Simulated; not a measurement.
# H_i (bond centre, by S) in ZnS (F-43m), charge −1, part 2 of 2

One charge state (−1) of a hydrogen interstitial in ZnS (F-43m), run in a cell of 54 host atoms with 1 H put in.

Plane-wave PAW DFT, r2SCAN; relaxation and single points of a defect supercell at fixed charge in a uniform background.

So far: The starting structure; Geometry, r2SCAN.

## Step 3: Single point on the relaxed structure

Level of this step: plane-wave PAW DFT, r2SCAN; single point of a charged defect supercell on the structure relaxed with r2SCAN; PAW set soft_1.

The relaxed structure is kept and the sampling changed to a 2×2×2 shifted mesh. This run also reports how far each state near the gap is spread.

The sampling is now a 2×2×2 shifted mesh.

The input, qm1.point/input.yaml:

```yaml
crystal:
  checkpoint: "../qm1.relax.run"
  host: checkpoint
total_charge: -1
basis:
  ecutwfc: 500
  xc_grid: 2
hamiltonian:
  xc: r2scan
  pseudopotentials: { kind: paw, paw: { folder: soft_1 } }
kpoints:
  mp_grid: { grid: [2, 2, 2], shift: [0.5, 0.5, 0.5] }
scf:
  occupations: { method: fermi_dirac, width: 0.01 }
  max_iter: 100
output:
  forces: true
  eigenvalues: true
  charged_corrections:
    epsilon: 6.09
    static_epsilon: 9.21
    defect_position: [0.291667, 0.625, 0.625]
  eigenstates: { localisation: true }
  populations: true
  band_densities: [{ bands: [v1, v1] }, { bands: [c1, c1] }]
  write_density: true
  write_potential: true
  volumetric_format: npy
checkpoint:
  read: "../qm1.relax.run"
  write: "../qm1.point.run"
  compress: false
  write_wavefunctions: false
  write_every: 100000
```

Started as:

```
$ dft run input.yaml --threads 4 --pin off --max-ram 15073MiB --backend cpu --events-out ev --progress --plain --runs-dir out
```

Numbers of over 12 decimals in the logs are rounded to 6 here.

Log:

```text
[...]
crystal.checkpoint: the structure is that of <dir>, a `relax` run, at its step 11: its result, under r2scan at a charge of -1 e; 55 atoms read, 0 with a starting moment; crystal.structure_sha256 for this input is
[...]
Crystal: 55 atoms, lattice volume = 1057.178 Å³
Basis set: ecut = 500 eV, 26813 PW (Γ), exchange–correlation on 180×180×180 points (8 copies of the dense FFT grid, shifted against one another)
Bands: 299, of which v1, the nominal top of the filled ones, is band 244 counted from 1 (243 counted from 0)
Symmetry: 1 space group operations
[...]
k-points: 4 of 8 (time reversal used)
[...]
Stability of the state it starts from, as read at its close in the unpolarized treatment: not read negative (Ritz values of 1 − χ₀K, real part plus size of imaginary part, from 1.1 to 1.9, by its mixing steps under no symmetry)
[...]
SCF iter   8: F=-114308.562057 eV  HF=-114308.562058 eV  |F-HF|=6.37e-8  |Δ(HF+E_count)|=   1.99e-7  Δρ=3.16e-6  dr2=6.06e-8  dr2_τ=1.54e-9  ethr=2.05e-11  ⟨swp⟩=25.5  Hψ=13128  notcnv=0
SCF 1 converged in 8 iterations: F = -114308.562057 eV  dr2 = 6.06e-8
[...]
SCF converged after 8 iterations
Free energy (F): -114308.562057 eV
[...]
Internal energy: -114308.562057 eV  (E = F + TS)
E sigma→0 (E₀):  -114308.562057 eV
Fermi energy:    7.929449 eV
[...]
--- Forces (eV/Å), atoms counted from 1 ---
  atom   1  Zn     0.03900403     0.02378625     0.02400446
  atom   2  S     -0.02765794    -0.02492396    -0.02694521
  [... 7 atoms left out ...]
  atom  10  S      0.18221974     0.17297555     0.17976261
  [... 1 atom left out ...]
  atom  12  S     -0.02474199    -0.02431277    -0.00056150
  [... 3 atoms left out ...]
  atom  16  S     -0.02312046    -0.00333310    -0.02376058
  atom  17  Zn     0.03131422     0.01855572     0.01912348
  [... 10 atoms left out ...]
  atom  28  S     -0.00064207    -0.02830577    -0.02929615
  atom  29  Zn     0.01998168     0.03624115     0.02022233
  [... 3 atoms left out ...]
  atom  33  Zn     0.01942965     0.01831803     0.03195702
  [... 1 atom left out ...]
  atom  35  Zn    -0.01355552    -0.00498844    -0.00859702
  [... 12 atoms left out ...]
  atom  48  S     -0.04155535    -0.03265961    -0.03360160
  [... 6 atoms left out ...]
  atom  55  H     -0.00349827    -0.00404789    -0.00419164
  max |Σ_I F_I| component: 1.45e-3 eV/Å
--- Charged-cell corrections in eV (Makov–Payne, q = -1.000 e, ε = 6.090 of the electrons, 9.210 with the ions) ---
[...]
E_corr1          = +0.335193  (monopole, q²α_M/2εL)
  F Makov-Payne    = n/a  (the rows are of the electrons' constant alone; dft place-levels tells what screens the charge)
[...]
--- Band table (eV) ---
[...]
[... further k-points left out ...]
--- Löwdin populations: 55 sites ---
  site symbol       q [e]
     0     Zn     10.6796
     1      S      7.1456
  [... 7 atoms left out ...]
     9      S      7.1006
  [... 1 atom left out ...]
    11      S      7.1484
  [... 3 atoms left out ...]
    15      S      7.1482
    16     Zn     10.6778
  [... 10 atoms left out ...]
    27      S      7.1484
    28     Zn     10.6777
  [... 3 atoms left out ...]
    32     Zn     10.6778
  [... 1 atom left out ...]
    34     Zn     10.7363
  [... 12 atoms left out ...]
    47      S      7.1342
  [... 6 atoms left out ...]
    54      H      1.5608
  spilling = 0.010876 (of n_electrons = 488.000000)
--- Band densities, each state counted as filled ---
  window                                       electrons  max residual (eV)  cut levels
  bands: [v1, v1]                               2.000000             2.2e-9           0
  bands: [c1, c1]                               2.000000             1.1e-4           0
```

Elapsed: 3.7 min, on 4 threads of Arm Neoverse V1, shared host; peak memory 7.1 GiB; 14 min of CPU time.

Under r2SCAN at a 2×2×2 shifted mesh the largest force component on this structure is 0.18 eV/Å, so it isn't at rest in these settings.

From eigenstates.tsv, first k-point; energies on the run's zero. The participation number counts the atoms that a state is spread over, of 55; bands count from 0.

| spin | band | energy (eV) | occupation | participation | largest share on | share |
| --- | --- | --- | --- | --- | --- | --- |
| both | 238 | 5.173 | 2.00 | 23.5 | S10 | 0.11 |
| both | 239 | 5.284 | 2.00 | 30.4 | S10 | 0.08 |
| both | 240 | 5.284 | 2.00 | 30.4 | S10 | 0.08 |
| both | 241 | 5.689 | 2.00 | 16.8 | S10 | 0.16 |
| both | 242 | 5.690 | 2.00 | 16.8 | S10 | 0.16 |
| both | 243 | 7.034 | 2.00 | 5.2 | S10 | 0.34 |
| both | 244 | 8.728 | 0.00 | 51.7 | Zn1 | 0.03 |
| both | 245 | 9.441 | 0.00 | 49.1 | Zn37 | 0.04 |
| both | 246 | 9.584 | 0.00 | 49.8 | Zn3 | 0.03 |
| both | 247 | 9.728 | 0.00 | 48.9 | Zn33 | 0.04 |
| both | 248 | 9.728 | 0.00 | 48.9 | Zn17 | 0.04 |

Under r2SCAN at the first k-point of a 2×2×2 shifted mesh, the highest filled state is spread over 5 of 55 atoms, and the lowest empty one, 1.69 eV above it, is spread over 52 of 55 atoms.

Löwdin populations of the atoms near the centre, and their excess over far atoms of the same element, which can also hold differences between inequivalent host sites (the log counts sites from 0):

| atom | distance from the centre (Å) | electrons | excess |
| --- | --- | --- | --- |
| H55 | 0.23 | 1.561 | - |
| Zn35 | 1.27 | 10.736 | 0.056 |
| S10 | 2.43 | 7.101 | -0.041 |
| Zn17 | 2.97 | 10.678 | -0.002 |
| Zn29 | 2.97 | 10.678 | -0.002 |
| Zn33 | 2.97 | 10.678 | -0.002 |
| S12 | 2.98 | 7.148 | 0.006 |
| S16 | 2.98 | 7.148 | 0.006 |

Smooth density of the highest filled band in the ac plane at fractional y = 0.625, through the centre, with atoms of S and Zn and H within 0.45 Å of it.

Ten steps, logarithmic in the rise over the least value, from '_' (0.00 Å⁻³) to '@' (0.38 Å⁻³), each cell a mean:
```
____________::----::..__________________________________________
__________......::::..__________________________________________
__________::------::____________________________________________
____________..--==--::..________________________________________
________________..::::....______________________________________
________..::------::..__....____________________________________
__________::==++++++==::____....______________....______________
::......__..==**####****--__..::..________........::..________..
....::----..--**@@@@%%**==--..::--::__..::......::----..__......
..__..--++++----##@@@@##**==::..====..::--::......::----....::..
______..==****++--++****++==::__::==::..----::......::::....::..
__..::::::==****++::::------::____::::....::::..________....::..
____::--==----++++==..__......______..______....____________..__
____..::----::..----::..________________________________________
________......____......________________________________________
__________________..::..________________________________________
__________....::......__________________________________________
__________..::::::::..__________________________________________
____________......______________________________________________
____________..::--::..__________________________________________
______________::----::..________________________________________
______________....::::....______________________________________
__________................______________________________________
__________::::--::......________________________________________
```
Columns run along a (11.4 Å), rows up along c (11.4 Å). Atoms in or near the plane, at fractional coordinates: S at (0.25, 0.23), S at (0.25, 0.92), Zn at (0.00, 0.00), Zn at (0.00, 0.34), Zn at (0.00, 0.66), S at (0.58, 0.25), S at (0.59, 0.58), S at (0.59, 0.92), Zn at (0.34, 0.99), Zn at (0.33, 0.33), Zn at (0.34, 0.67), S at (0.92, 0.25), S at (0.90, 0.58), S at (0.92, 0.92) and more.

Smooth density of the lowest empty band in the ac plane at fractional y = 0.625, through the centre, with atoms of S and Zn and H within 0.45 Å of it.

Ten steps, logarithmic in the rise over the least value, from '0' (0.03 × 1e-2 Å⁻³) to '9' (1.13 × 1e-2 Å⁻³), each cell a mean:
```
56653688633555358985567762588744
46653688863566537898646763699984
45654478763467754679963554589987
55654347763357776557873234468876
56665422331356777653554334444434
77766543113466677776434433445566
77876543213456656676543443335666
76776544423544433345554333212455
55665444664222224554332223454323
23333333565322037777631101466652
23445554344443226888863221366775
44567765334555433578863233345665
45567874246666554434443344332113
55666664256777665565555554444444
56655543356688765566666655444555
66554442246777755545565554454455
55543565314566536775355542577634
45540477642566537888624540588874
44542366652355547999951332378887
54443345554134445799851233246776
44444323333233444444312333322233
55554321013343333456556654333334
56654322113334332357766764212455
56654454224544345535776663143245
```
Columns run along a (11.4 Å), rows up along c (11.4 Å). Atoms in or near the plane, at fractional coordinates: S at (0.25, 0.23), S at (0.25, 0.92), Zn at (0.00, 0.00), Zn at (0.00, 0.34), Zn at (0.00, 0.66), S at (0.58, 0.25), S at (0.59, 0.58), S at (0.59, 0.92), Zn at (0.34, 0.99), Zn at (0.33, 0.33), Zn at (0.34, 0.67), S at (0.92, 0.25), S at (0.90, 0.58), S at (0.92, 0.92) and more.

Valence density in the ac plane at fractional y = 0.625, through the centre, with atoms of S and Zn and H within 0.45 Å of it. It is the smooth field of the valence electrons, not physical close to the nuclei.

Ten steps, logarithmic in the rise over the least value, from '0' (0.03 × 1e0 e/Å³) to '9' (9.70 × 1e0 e/Å³), each cell a mean:
```
67543455445764344544456643444444
33333455554333345555433333455554
32112355554221124555532112345554
32000134554310012345542100134554
31000012343210000234432100012344
32100001234321000123432100001234
64200011346742111124675321111246
98521012347974333333688533333347
77532113555664344544456544454434
33433322454333335555433334555543
22234432222211124555542112455554
21124443211100012345542101234554
21112344321000000134432100012343
32101233333210000123443100001234
75311112357642111123676321111247
99532222358974233333589632333347
67533444335764344544456543444444
33333455543333345555433333455554
32112455554211124555532112345554
31001245554210012445532100134554
31000123444210000234432100012344
32100012334321000123443100001234
75311111246642111123576421111246
98532333347974223333589632233236
```
Columns run along a (11.4 Å), rows up along c (11.4 Å). Atoms in or near the plane, at fractional coordinates: S at (0.25, 0.23), S at (0.25, 0.92), Zn at (0.00, 0.00), Zn at (0.00, 0.34), Zn at (0.00, 0.66), S at (0.58, 0.25), S at (0.59, 0.58), S at (0.59, 0.92), Zn at (0.34, 0.99), Zn at (0.33, 0.33), Zn at (0.34, 0.67), S at (0.92, 0.25), S at (0.90, 0.58), S at (0.92, 0.92) and more.

From the caveats of place-levels on the r2SCAN run of this state at a 2×2×2 shifted mesh, each cut to its opening words:

- charge −1: its displacements don't fall off away from the defect: farther atoms stand 0.028 Å off the host's places

## Step 4: Results

- charge: −1
- total moment: none, the run has no spin polarisation
- energy gained in the first finished relaxation of this state as set up: 6.07 eV, from the start as set up
- largest displacement from the places given at the start: 1.26 Å
- neighbours of H55: Zn 1.49, S 2.20, Zn 2.82, Zn 2.82, Zn 2.83, S 3.14, S 3.14, S 3.14 Å
- correction by place-levels, image charge and alignment (r2SCAN): 0.24 eV
- highest filled state at the first k-point: spread over 5 of 55 atoms
- lowest empty state at the first k-point: 1.69 eV above it, spread over 52 of 55 atoms

**Reading.** At charge −1 the cell relaxes by 6.07 eV from its start (a figure that depends in part on that start) in its first finished relaxation; after the last one (r2SCAN) atoms stand up to 1.26 Å from the places given at the start; at the first k-point the highest filled state is spread over 5 of 55 atoms and the lowest empty one lies 1.69 eV above it. place-levels (r2SCAN) holds charge −1 at 0 μB, and puts (0/−1) at 2.60 eV above the valence top, with a gap of 2.70 eV. The energy fell by 6.067 eV from the randomly displaced start; against the sites as typed, S10 ends farthest off, by 1.26 Å, once the mean shift is taken out. Against a neutral run at the same places, place-levels reads the difference in charge as narrow (0.00 Å where it is widest against the cell, wide from 1.62 Å); the carrier so read can be that of either run. Keep in mind: r2SCAN makes the gap too small and tends to spread out bound carriers; force components of up to 0.18 eV/Å remain in a run at the final settings.

[Logs are printed without paths, hosts, clocks, repeated set-up lines and the standing remarks that a program may print on its own settings, such as how far it seeks lower states.]

[Hosts, paths, dates, database ids (printed as entryN), source tags and the programs' standing remarks are cut or masked in the printed files.]

[A defect's name tells the site on which it was built; relaxed atoms can leave that site.]

[For some hosts the program warned that the k-mesh of the response run may be too coarse for force constants and the static dielectric constant; such warnings are not shown here.]
